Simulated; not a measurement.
**Charge state 0 of V_Ga in GaN (F-43m)**

Aim: the structure, spin and electronic states of V_Ga in GaN (F-43m) with charge 0. The model is a cell of 54 host atoms with 1 Ga taken out.

Program: an electronic-structure code. Level of theory: plane-wave PAW DFT, r2SCAN and HSE06; relaxation and single points of a defect supercell. Results are calculated unless marked as measured.

## Step 1: Set-up

The cell holds 53 atoms: 26 Ga and 27 N. Cell: a = 9.542 Å, b = 9.542 Å, c = 9.542 Å, α = 60.0°, β = 60.0°, γ = 60.0°. It derives from GaN (space group F-43m). Nearest the centre at fractional (0.333, 0.667, 0.667): N34 at 1.95 Å, N30 at 1.95 Å, N18 at 1.95 Å, N35 at 1.95 Å, Ga17 at 3.18 Å, Ga5 at 3.18 Å, Ga13 at 3.18 Å, Ga23 at 3.18 Å.

As a file:

```xyz
53
Lattice="0.0000 6.7473 6.7473 6.7473 0.0000 6.7473 6.7473 6.7473 0.0000" Properties=species:S:1:pos:R:3 pbc="T T T"
Ga    0.0000    0.0000    0.0000
N     1.1245    1.1245    1.1245
Ga    2.2491    2.2491    0.0000
N     3.3736    3.3736    1.1245
Ga    4.4982    4.4982    0.0000
N     5.6227    5.6227    1.1245
Ga    2.2491    0.0000    2.2491
N     3.3736    1.1245    3.3736
Ga    4.4981    2.2491    2.2491
N     5.6228    3.3736    3.3736
Ga    6.7473    4.4982    2.2491
N     7.8719    5.6227    3.3736
Ga    4.4982    0.0000    4.4982
N     5.6227    1.1245    5.6227
Ga    6.7473    2.2491    4.4982
N     7.8719    3.3736    5.6227
Ga    8.9964    4.4982    4.4982
N    10.1209    5.6227    5.6227
Ga    0.0000    2.2491    2.2491
N     1.1245    3.3736    3.3736
Ga    2.2491    4.4981    2.2491
N     3.3736    5.6228    3.3736
Ga    4.4982    6.7473    2.2491
N     5.6227    7.8719    3.3736
Ga    2.2491    2.2491    4.4981
N     3.3736    3.3736    5.6228
Ga    4.4981    4.4981    4.4981
N     5.6228    5.6228    5.6228
Ga    6.7473    6.7473    4.4981
N     7.8719    7.8719    5.6228
Ga    4.4982    2.2491    6.7473
N     5.6227    3.3736    7.8719
Ga    6.7473    4.4981    6.7473
N     7.8719    5.6228    7.8719
N    10.1209    7.8719    7.8719
Ga    0.0000    4.4982    4.4982
N     1.1245    5.6227    5.6227
Ga    2.2491    6.7473    4.4982
N     3.3736    7.8719    5.6227
Ga    4.4982    8.9964    4.4982
N     5.6227   10.1209    5.6227
Ga    2.2491    4.4982    6.7473
N     3.3736    5.6227    7.8719
Ga    4.4981    6.7473    6.7473
N     5.6228    7.8719    7.8719
Ga    6.7473    8.9964    6.7473
N     7.8719   10.1209    7.8719
Ga    4.4982    4.4982    8.9964
N     5.6227    5.6227   10.1209
Ga    6.7473    6.7473    8.9964
N     7.8719    7.8719   10.1209
Ga    8.9964    8.9964    8.9964
N    10.1209   10.1209   10.1209
```

The host's dielectric constants go in as inputs: 6.00 for the electrons alone, 10.56 with the ions, computed on the host (DFPT, PBEsol).

The cell's shortest repeat is 9.5 Å.

The total moment is held at 3 μB.

## Step 2: Relaxing the atoms, r2SCAN

Random displacements of about 0.05 Å break the site symmetry at the start, so that the relaxation can reach a distorted minimum if there is one. Forces are taken on a 2×2×2 shifted mesh. The moment is locked at 3 μB to get this spin state; other moments, where tried, are runs of their own.

Input file q0_M3.relax/input.yaml:

```yaml
crystal:
  lattice:
    - [0.0, 2.24909695, 2.24909695]
    - [2.24909695, 0.0, 2.24909695]
    - [2.24909695, 2.24909695, 0.0]
  atoms:
    - { symbol: Ga, position: [0.0, 0.0, 0.0] }
    - { symbol: "N", position: [0.25, 0.25, 0.25] }
  supercell: [3, 3, 3]
  defects: [{ vacancy: 34 }]
basis:
  ecutwfc: 500
  xc_grid: 2
hamiltonian:
  xc: r2scan
  pseudopotentials: { kind: paw, paw: { folder: soft_1 } }
kpoints:
  mp_grid: { grid: [2, 2, 2], shift: [0.5, 0.5, 0.5] }
magnetization:
  spin_polarized: true
  initial_magnetization: 3
  spin_locking: { lock_magnetization: hard }
scf:
  occupations: { method: fixed }
  max_iter: 60
output:
  forces: true
  charged_corrections:
    epsilon: 6.0
    static_epsilon: 10.56
    defect_position: [0.333333, 0.666667, 0.666667]
relax:
  f_tol: 0.02
  max_steps: 60
  random_displacement: { amplitude: 0.05, seed: 1288 }
checkpoint:
  write: "../q0_M3.relax.run"
  compress: false
  write_wavefunctions: true
  write_every: 100000
```

On the command line:

```
> dft run input.yaml --threads 32 --pin off --max-ram 84787MiB --backend cuda --events-out ev --progress --plain --runs-dir out --max-vram 78GiB
```

Numbers of over 12 decimals in the logs are rounded to 6 here.

What it wrote:

```text
[... repeated set-up lines and file paths are left out, and long positions are rounded to six places ...]
Warning: This run holds its total moment fixed (magnetization.spin_locking.lock_magnetization: hard) and mixes its density by anderson or broyden (scf.mixing.algorithm, typed or taken by auto). [...]
Engine: dft, aarch64-unknown-linux-gnu
Pseudopotentials: kind: paw
Pseudopotential: Ga, paw, valence charge 13, recommended cutoff 500 eV (meta_gga), soft_1/Ga.paw
Pseudopotential: N, paw, valence charge 5, recommended cutoff 500 eV (meta_gga), soft_1/N.paw
Functional definition: r2SCAN
  parameter k0 = 0.174
  parameter k1 = 0.065
  parameter a1 = 4.9479
  exchange = r2scan_x(k0 = k0, k1 = k1, a1 = a1)
  correlation = r2scan_c
[...]
Crystal: 53 atoms, lattice volume = 614.353 Å³
Basis set: ecut = 500 eV, 15593 PW (Γ), exchange–correlation on 144×144×144 points (8 copies of the dense FFT grid, shifted against one another)
Bands: 291, of which v1, the nominal top of the filled ones, is band 237 counted from 1 (236 counted from 0)
Symmetry: 1 space group operations
k-points: 4 of 8 (time reversal used)
Non-local potential: Ga, projectors of the file, l = 0: 2, l = 1: 2, l = 2: 3, l = 3: 1
Non-local potential: N, projectors of the file, l = 0: 2, l = 1: 2, l = 2: 1
PAW form: soft (Blöchl's): semilocal exchange-correlation on the pseudo side does not see the compensation charge
PAW frozen core: Ga, regenerated for the run's functional (the file was generated under x = pbe(κ = 0.804, μ = 0.219515), c = pbe(β = 0.066725))
PAW frozen core: N, regenerated for the run's functional (the file was generated under x = pbe(κ = 0.804, μ = 0.219515), c = pbe(β = 0.066725))
PAW one-centre angular grid: Ga, 590 points (default); XC on 160 Gauss nodes
PAW one-centre angular grid: N, 302 points (default); XC on 160 Gauss nodes
Initial density: superposition of atomic densities (chi_scale 0.1, normalization cell, long waves kept (reshape's long-wave potential 0.22 eV rms))
Starting moments: Σ|m| = 3 μB on 53 of 53 sites
Initial wavefunctions: pseudopotential atomic-orbital guess
[...]
Functional: x = r2scan, c = r2scan; τ floored in thin density (d = 2e-4 eV/Å³)
SCF iter   1: F=—  HF=-108973.466951 eV  |Δ(HF+E_count)|=         —  Δρ=6.32e-2 (↑5.46e-2 ↓6.32e-2)  dr2=6.41e1  dr2_τ=1.87e0  dr2_m=1.43e0  M=3.000 μB ∫|m|=3.194 μB  Hψ=6174
preconditioner: auto → Resta (q_TF=auto, 2.612 Å⁻¹)  ε∞=4.4  [insulator: Δε(μ)=0.502 eV  Ē_g=17.584 eV  n_scr=168 (ndim 8)  ℏωp=32.6 eV  f_vac=0.001  ε∞_Penn≈4.4]
spin=Collinear: Resta preconditioning applied to the charge; magnetization (m = ρ↑ − ρ↓) channel mixes plain (no charge-response kernel on spin).
SCF iter   2: F=—  HF=-108964.200823 eV  |Δ(HF+E_count)|=    9.27e0  Δρ=3.72e-2 (↑3.72e-2 ↓3.59e-2)  dr2=2.35e1  dr2_τ=9.38e-2  dr2_m=2.14e-2  M=3.000 μB ∫|m|=3.493 μB  Hψ=4452  κ⁻¹=1.0e0(r=1)
[...]
SCF iter  13: F=-108962.509301 eV  HF=-108962.509287 eV  |Δ(HF+E_count)|=   4.17e-5  Δρ=2.41e-5 (↑2.41e-5 ↓2.35e-5)  dr2=7.72e-6  dr2_τ=7.13e-8  dr2_m=7.06e-8  M=3.000 μB ∫|m|=3.454 μB  Hψ=6144
SCF 1 converged in 13 iterations: F = -108962.509301 eV  dr2 = 7.72e-6
  greatest PAW one-centre occupation: 0.994 electrons in one spin orbital (limit 2), on the Ga atom at site 45 (counted from 0), in its partial waves of l = 2
relax step   1: F+E_penalty+E_count = -108962.50930120 eV  Δ(F+E_penalty+E_count) = +0.000e0 eV  max|allowed force component| = 1.903e0 eV/Å  Δτ_max = 0.0000 Å  (13 SCF iters, dr2 threshold 1.00e-5 eV, accepted)
[... the SCF cycles and remarks between the steps are left out from here to the last step ...]
relax step   2: F+E_penalty+E_count = -108964.08017460 eV  Δ(F+E_penalty+E_count) = -1.571e0 eV  max|allowed force component| = 1.057e0 eV/Å  Δτ_max = 0.1712 Å  (9 SCF iters, dr2 threshold 1.00e-4 eV, accepted)
relax step   3: F+E_penalty+E_count = -108964.54267922 eV  Δ(F+E_penalty+E_count) = -4.625e-1 eV  max|allowed force component| = 8.420e-2 eV/Å  Δτ_max = 0.0543 Å  (9 SCF iters, dr2 threshold 6.98e-5 eV, accepted)
relax step   4: F+E_penalty+E_count = -108964.54750115 eV  Δ(F+E_penalty+E_count) = -4.822e-3 eV  max|allowed force component| = 3.866e-2 eV/Å  Δτ_max = 0.0194 Å  (11 SCF iters, dr2 threshold 4.43e-7 eV, accepted)
[...]
SCF 5 converged in 11 iterations: F = -108964.548045 eV  dr2 = 1.30e-8
relax step   5: F+E_penalty+E_count = -108964.54804525 eV  Δ(F+E_penalty+E_count) = -5.441e-4 eV  max|allowed force component| = 8.241e-3 eV/Å  Δτ_max = 0.0057 Å  (11 SCF iters, accepted)
[...]
NSCF: frozen V_eff on 4 k-points
the band table was solved once a step of the walk had ended and its energy, with any forces and stress, was formed, with the checks that follow a solve (10300 applications of the Hamiltonian). They found nothing against the state; [...]
[...]
iter 1 solved again at ethr=2.86e-12 eV; its pass at ethr=3.10e-3 eV (dr2=1.35e-8 eV) is discarded
SCF iter   1: F=—  HF=-108964.548045 eV  |Δ(HF+E_count)|=         —  Δρ=9.19e-7 (↑8.14e-7 ↓9.19e-7)  dr2=1.30e-8  dr2_τ=1.87e-10  dr2_m=7.71e-10  M=3.000 μB ∫|m|=3.508 μB  Hψ=8364
[...]
SCF iter   2: F=-108964.548045 eV  HF=-108964.548045 eV  |Δ(HF+E_count)|=   1.13e-8  Δρ=6.86e-7 (↑5.69e-7 ↓6.86e-7)  dr2=9.97e-9  dr2_τ=4.96e-11  dr2_m=1.45e-10  M=3.000 μB ∫|m|=3.508 μB  Hψ=4257
SCF 6 converged in 2 iterations: F = -108964.548045 eV  dr2 = 9.97e-9
[...]
NSCF: frozen V_eff on 4 k-points
the band table was solved once a step of the walk had ended and its energy, with any forces and stress, was formed, with the checks that follow a solve (7745 applications of the Hamiltonian). They found nothing against the state; [...]
SCF converged after 2 iterations
Stability not checked: this state was not tested for a lower state beside it, because the mixer in use, unlike msr1, does not test its closes by its own steps (another_mixer; see scf.mixing.algorithm and scf.lower_state_search)
Magnetization: 3.0000 μB (238.0000 up, 235.0000 down)
Absolute magnetization: 3.5108 μB (∫|ρ↑−ρ↓|, with the PAW one-centre terms)
Spin contamination: 0.0376 ħ² per cell (⟨S²⟩ above its minimum at these occupations)
Per-site moments (μB) at R_I (Å): [(9.812794902315922e-5, 0.803486), (0.000664261, 0.803516), (9.923989586143366e-5, 0.803513), [... 6 left out ...]
Free energy (F): -108964.548045 eV
Harris-Foulkes:  -108964.548045 eV  (|F-HF|=7.60e-9)
Internal energy: -108964.548045 eV  (E = F + TS)
E sigma→0 (E₀):  -108964.548045 eV
Fermi energy:    9.031030 (↑ 8.864443, ↓ 9.031030) eV
--- Per-component energies (eV) ---
  E_band       = -589.546206
  E_kinetic    = 6373.993871
  E_local      = -38825.257388  (includes V_loc(G=0)·N_el)
  E_nonlocal   = -1340.915137
  E_hartree    = 24245.971899
  E_xc         = -3067.332649
  E_vxc        = -3718.627396  (∫ρ·V_xc dr)
  E_paw        = -55805.366269  (= ΣΔE_a)
  E_vpaw       = -11774.240579  (= ΣTr[D̂ρ^β])
  E_aug_tail   = 0.000471  (compensation charges beyond the density's cutoff)
  E_vtau       = 203.556256  (kinetic-family band-sum trace: ∫τ·v_τ [+ j·A + Jᵃ·Aᵃ] dr)
  E_ewald      = -40527.864895
  E_core_change = -17.777948  (= ΣΔE_core)
  E_smearing   = -0.000000  (= −TS)
  E_closure    = -0.000000  (closes the sum)
  Σ components = -108964.548045   (vs F -108964.548045, Δ=0.00e0)
--- Forces (eV/Å), atoms counted from 1 ---
  atom   1  Ga     0.00080325     0.00024340     0.00072997
  atom   2  N      0.00143236    -0.00116908     0.00391153
  [... 2 atoms left out ...]
  atom   5  Ga     0.00106183    -0.00096239    -0.00129946
  [... 1 atom left out ...]
  [... 47 more lines of this table ...]
  max |Σ_I F_I| component: 5.12e-3 eV/Å
--- Band table (eV; the first three rows and the last of 8) ---
  k-point 0 ↑: bands = ["-7.7419", "-7.2710", "-7.0949", "-7.0945", "-7.0363", "-6.9720", "-6.9716", "-6.9407", "-6.9362", "-6.9361", [... rest cut ...]
  k-point 1 ↑: bands = ["-7.5581", "-7.3994", "-7.2466", "-7.1694", "-7.1221", "-6.9835", "-6.9140", "-6.8920", "-6.8685", "-6.8405", [... rest cut ...]
--- Relaxed structure (5 steps of the walk, 5 accepted, 0 SCFs on fresh bases) ---
  F+E_penalty+E_count = -108964.54804525 eV   max|allowed force component| = 8.241e-3 eV/Å
  atoms:
    - { symbol: Ga, position: [-0.000348, 0.000436, 0.000381] }
    - { symbol: N, position: [0.082975, 0.083823, 0.083789] }
    [... 2 atoms left out ...]
    - { symbol: Ga, position: [0.000826, 0.002429, 0.665684] }
    [... 1 atom left out ...]
  [... 47 more lines of this table ...]
```

Elapsed: 11 s, on 1 × NVIDIA GB200 with 32 threads of Arm Neoverse V2, shared host; peak memory 3.5 GiB.

Step by step:

```
step  energy less that of the first step (eV)  largest force component (eV/Å)
   1                                   0.0000                          1.9029
   2                                  -1.5709                          1.0570
   3                                  -2.0334                          0.0842
   4                                  -2.0382                          0.0387
   5                                  -2.0387                          0.0082
```

The atoms that moved most (Å, from the sites as typed, ahead of the random displacement, the mean shift of all atoms taken out):

```
atom      dx      dy      dz  length
 N30  -0.116   0.116  -0.116   0.201
 N18   0.116  -0.116  -0.116   0.201
 N34  -0.116  -0.116   0.116   0.201
 N35   0.102   0.102   0.102   0.176
Ga21   0.022  -0.001   0.004   0.022
Ga13   0.004   0.022  -0.001   0.022
Ga17  -0.022  -0.002  -0.002   0.022
Ga25   0.022   0.004  -0.001   0.022
```

The largest force component ends at 0.0082 eV/Å, within the tolerance of 0.02 eV/Å. The energy fell by 2.04 eV, counted from the randomly displaced start.

The atoms nearest to the centre after the run:

```
atom  distance (Å)
 N35         2.127
 N30         2.145
 N34         2.145
 N18         2.152
Ga52         3.175
Ga31         3.179
Ga23         3.179
Ga29         3.179
Ga46         3.179
Ga50         3.180
Ga33         3.180
Ga17         3.184
Ga25         3.184
Ga21         3.185
 Ga5         3.188
Ga13         3.189
```

## Step 3: Single point on the relaxed structure

This run also reports how far each state near the gap is spread, and the spin density at the nuclei.

Input file q0_M3.semi/input.yaml:

```yaml
crystal:
  checkpoint: "../q0_M3.relax.run"
  host: checkpoint
basis:
  ecutwfc: 500
  xc_grid: 2
hamiltonian:
  xc: r2scan
  pseudopotentials: { kind: paw, paw: { folder: soft_1 } }
kpoints:
  mp_grid: { grid: [2, 2, 2], shift: [0.5, 0.5, 0.5] }
magnetization:
  spin_polarized: true
  initial_magnetization: 3
  spin_locking: { lock_magnetization: hard }
scf:
  occupations: { method: fermi_dirac, width: 0.01 }
  max_iter: 60
output:
  forces: true
  charged_corrections:
    epsilon: 6.0
    static_epsilon: 10.56
    defect_position: [0.333333, 0.666667, 0.666667]
  eigenvalues: true
  eigenstates: { localisation: true }
  efg: {}
checkpoint:
  read: "../q0_M3.relax.run"
  write: "../q0_M3.semi.run"
  compress: false
  write_wavefunctions: false
  write_every: 100000
```

What it wrote:

```text
[...]
crystal.checkpoint: the structure is that of <dir>, a `relax` run, at its step 5: its result, under r2scan at a charge of 0 e; 53 atoms read, 0 with a starting moment; crystal.structure_sha256 for this input is
[...]
device memory: the entry about to start is reckoned to put 18.3 GiB on a device that reports 180.7 GiB free (of which the cap on the GPU budget leaves the run 78.0 GiB)
GPU FFT provider: cuFFT
GPU libraries: cuBLAS 13.8.1, cuFFT 12.4.0, cuSOLVER 12.3.2
GPU matrix products: emulated (plane waves: as basis.precision tells), large ones in fixed point in workspaces of 1.00 GiB
Crystal: 53 atoms, lattice volume = 614.353 Å³
Basis set: ecut = 500 eV, 15593 PW (Γ), exchange–correlation on 144×144×144 points (8 copies of the dense FFT grid, shifted against one another)
Bands: 291, of which v1, the nominal top of the filled ones, is band 237 counted from 1 (236 counted from 0)
Symmetry: 1 space group operations
[...]
k-points: 4 of 8 (time reversal used)
[...]
Stability of the state it starts from, as read at its close in the collinear treatment: not read, because the mixer in use, unlike msr1, does not test its closes by its own steps (another_mixer); its run was given moments
Starting moments: Σ|m| = 3 μB on 53 of 53 sites; this step starts from the density that it was given
[...]
GPU buffer pool allocated for 373248 grid points (all kernels)
GPU transforms: local potential and band sums: pruned to the plane-wave sphere, on 72×72×72
[...]
SCF iter   2: F=-108964.548045 eV  HF=-108964.548045 eV  |Δ(HF+E_count)|=   5.33e-9  Δρ=4.65e-7 (↑4.47e-7 ↓4.65e-7)  dr2=5.87e-9  dr2_τ=2.72e-11  dr2_m=1.34e-11  M=3.000 μB ∫|m|=3.508 μB  Hψ=4253
SCF 1 converged in 2 iterations: F = -108964.548045 eV  dr2 = 5.87e-9
[...]
this state was not tested for a lower state beside it, because the mixer in use, unlike msr1, does not test its closes by its own steps (another_mixer; see scf.mixing.algorithm and scf.lower_state_search)
SCF converged after 2 iterations
Magnetization: 3.0000 μB (238.0000 up, 235.0000 down)
Absolute magnetization: 3.5108 μB (∫|ρ↑−ρ↓|, with the PAW one-centre terms)
[...]
Per-site moments (μB) at R_I (Å): [(9.812906793016224e-5, 0.803486), (0.000664258, 0.803516), (9.923990063521325e-5, 0.803513), [... 6 left out ...]
Free energy (F): -108964.548045 eV
[...]
Internal energy: -108964.548045 eV  (E = F + TS)
E sigma→0 (E₀):  -108964.548045 eV
Fermi energy:    9.349513 (↑ 10.391501, ↓ 9.349513) eV
[...]
--- Forces (eV/Å), atoms counted from 1 ---
  atom   1  Ga     0.00080314     0.00024200     0.00072968
  atom   2  N      0.00143307    -0.00116892     0.00391208
  [... 4 atoms left out ...]
  [... 47 more lines of this table ...]
  max |Σ_I F_I| component: 5.12e-3 eV/Å
--- PAW observables at the nuclei: V_zz in 10²¹ V/m², potentials from the cell's mean, atoms counted from 1 ---
  [...]
--- Band table (eV; the first three rows and the last of 8) ---
[...]
```

Elapsed: 5.1 s, on 1 × NVIDIA GB200 with 32 threads; peak memory 2.9 GiB; 75 s of CPU time.

From eigenstates.tsv, first k-point; energies on the run's zero. The participation number counts the atoms that a state is spread over, of 53; bands count from 0.

```
spin  band  energy (eV)  occupation  participation  largest share on  share
down   229        8.300        1.00           25.9               N20   0.07
down   230        8.448        1.00           30.9               N35   0.06
down   231        8.448        1.00           30.9               N35   0.06
down   232        8.597        1.00            7.6               N30   0.18
down   233        8.836        1.00           31.6               N47   0.05
down   234        8.836        1.00           31.6               N37   0.05
down   235        9.989        0.00            3.3               N35   0.54
down   236       10.356        0.00            3.8               N34   0.41
down   237       10.356        0.00            3.8               N18   0.46
down   238       11.997        0.00           51.6               N10   0.03
down   239       13.683        0.00           50.6              Ga36   0.03
  up   232        8.204        1.00           25.3               N30   0.10
  up   233        8.285        1.00           11.2               N35   0.25
  up   234        8.434        1.00           32.7               N34   0.05
  up   235        8.434        1.00           32.6               N30   0.06
  up   236        8.864        1.00           34.9               N39   0.04
  up   237        8.864        1.00           34.9               N43   0.04
  up   238       11.912        0.00           51.8               N10   0.02
  up   239       13.628        0.00           51.3              Ga36   0.03
  up   240       13.763        0.00           48.1               Ga9   0.03
  up   241       13.786        0.00           48.7              Ga11   0.03
  up   242       13.786        0.00           48.7              Ga15   0.03
```

Under r2SCAN at the first k-point of a 2×2×2 shifted mesh, the highest filled state is spin up, spread over 35 of 53 atoms, and the lowest empty one, 1.12 eV above it, is spin down, spread over 3 of 53 atoms.

The largest moments in the atoms' spheres: N18 0.51, N30 0.51, N34 0.51, N35 0.45, N24 0.07, N53 0.07 μB.

(Part 1 of 2 ends here.)

[Logs are printed without paths, hosts, clocks, repeated set-up lines and the standing remarks that a program may print on its own settings, such as how far it seeks lower states.]

[Hosts, paths, dates, database ids (printed as entryN), source tags and the programs' standing remarks are cut or masked in the printed files.]

[A defect's name tells the site on which it was built; relaxed atoms can leave that site.]

[For some hosts the program warned that the k-mesh of the response run may be too coarse for force constants and the static dielectric constant; such warnings are not shown here.]
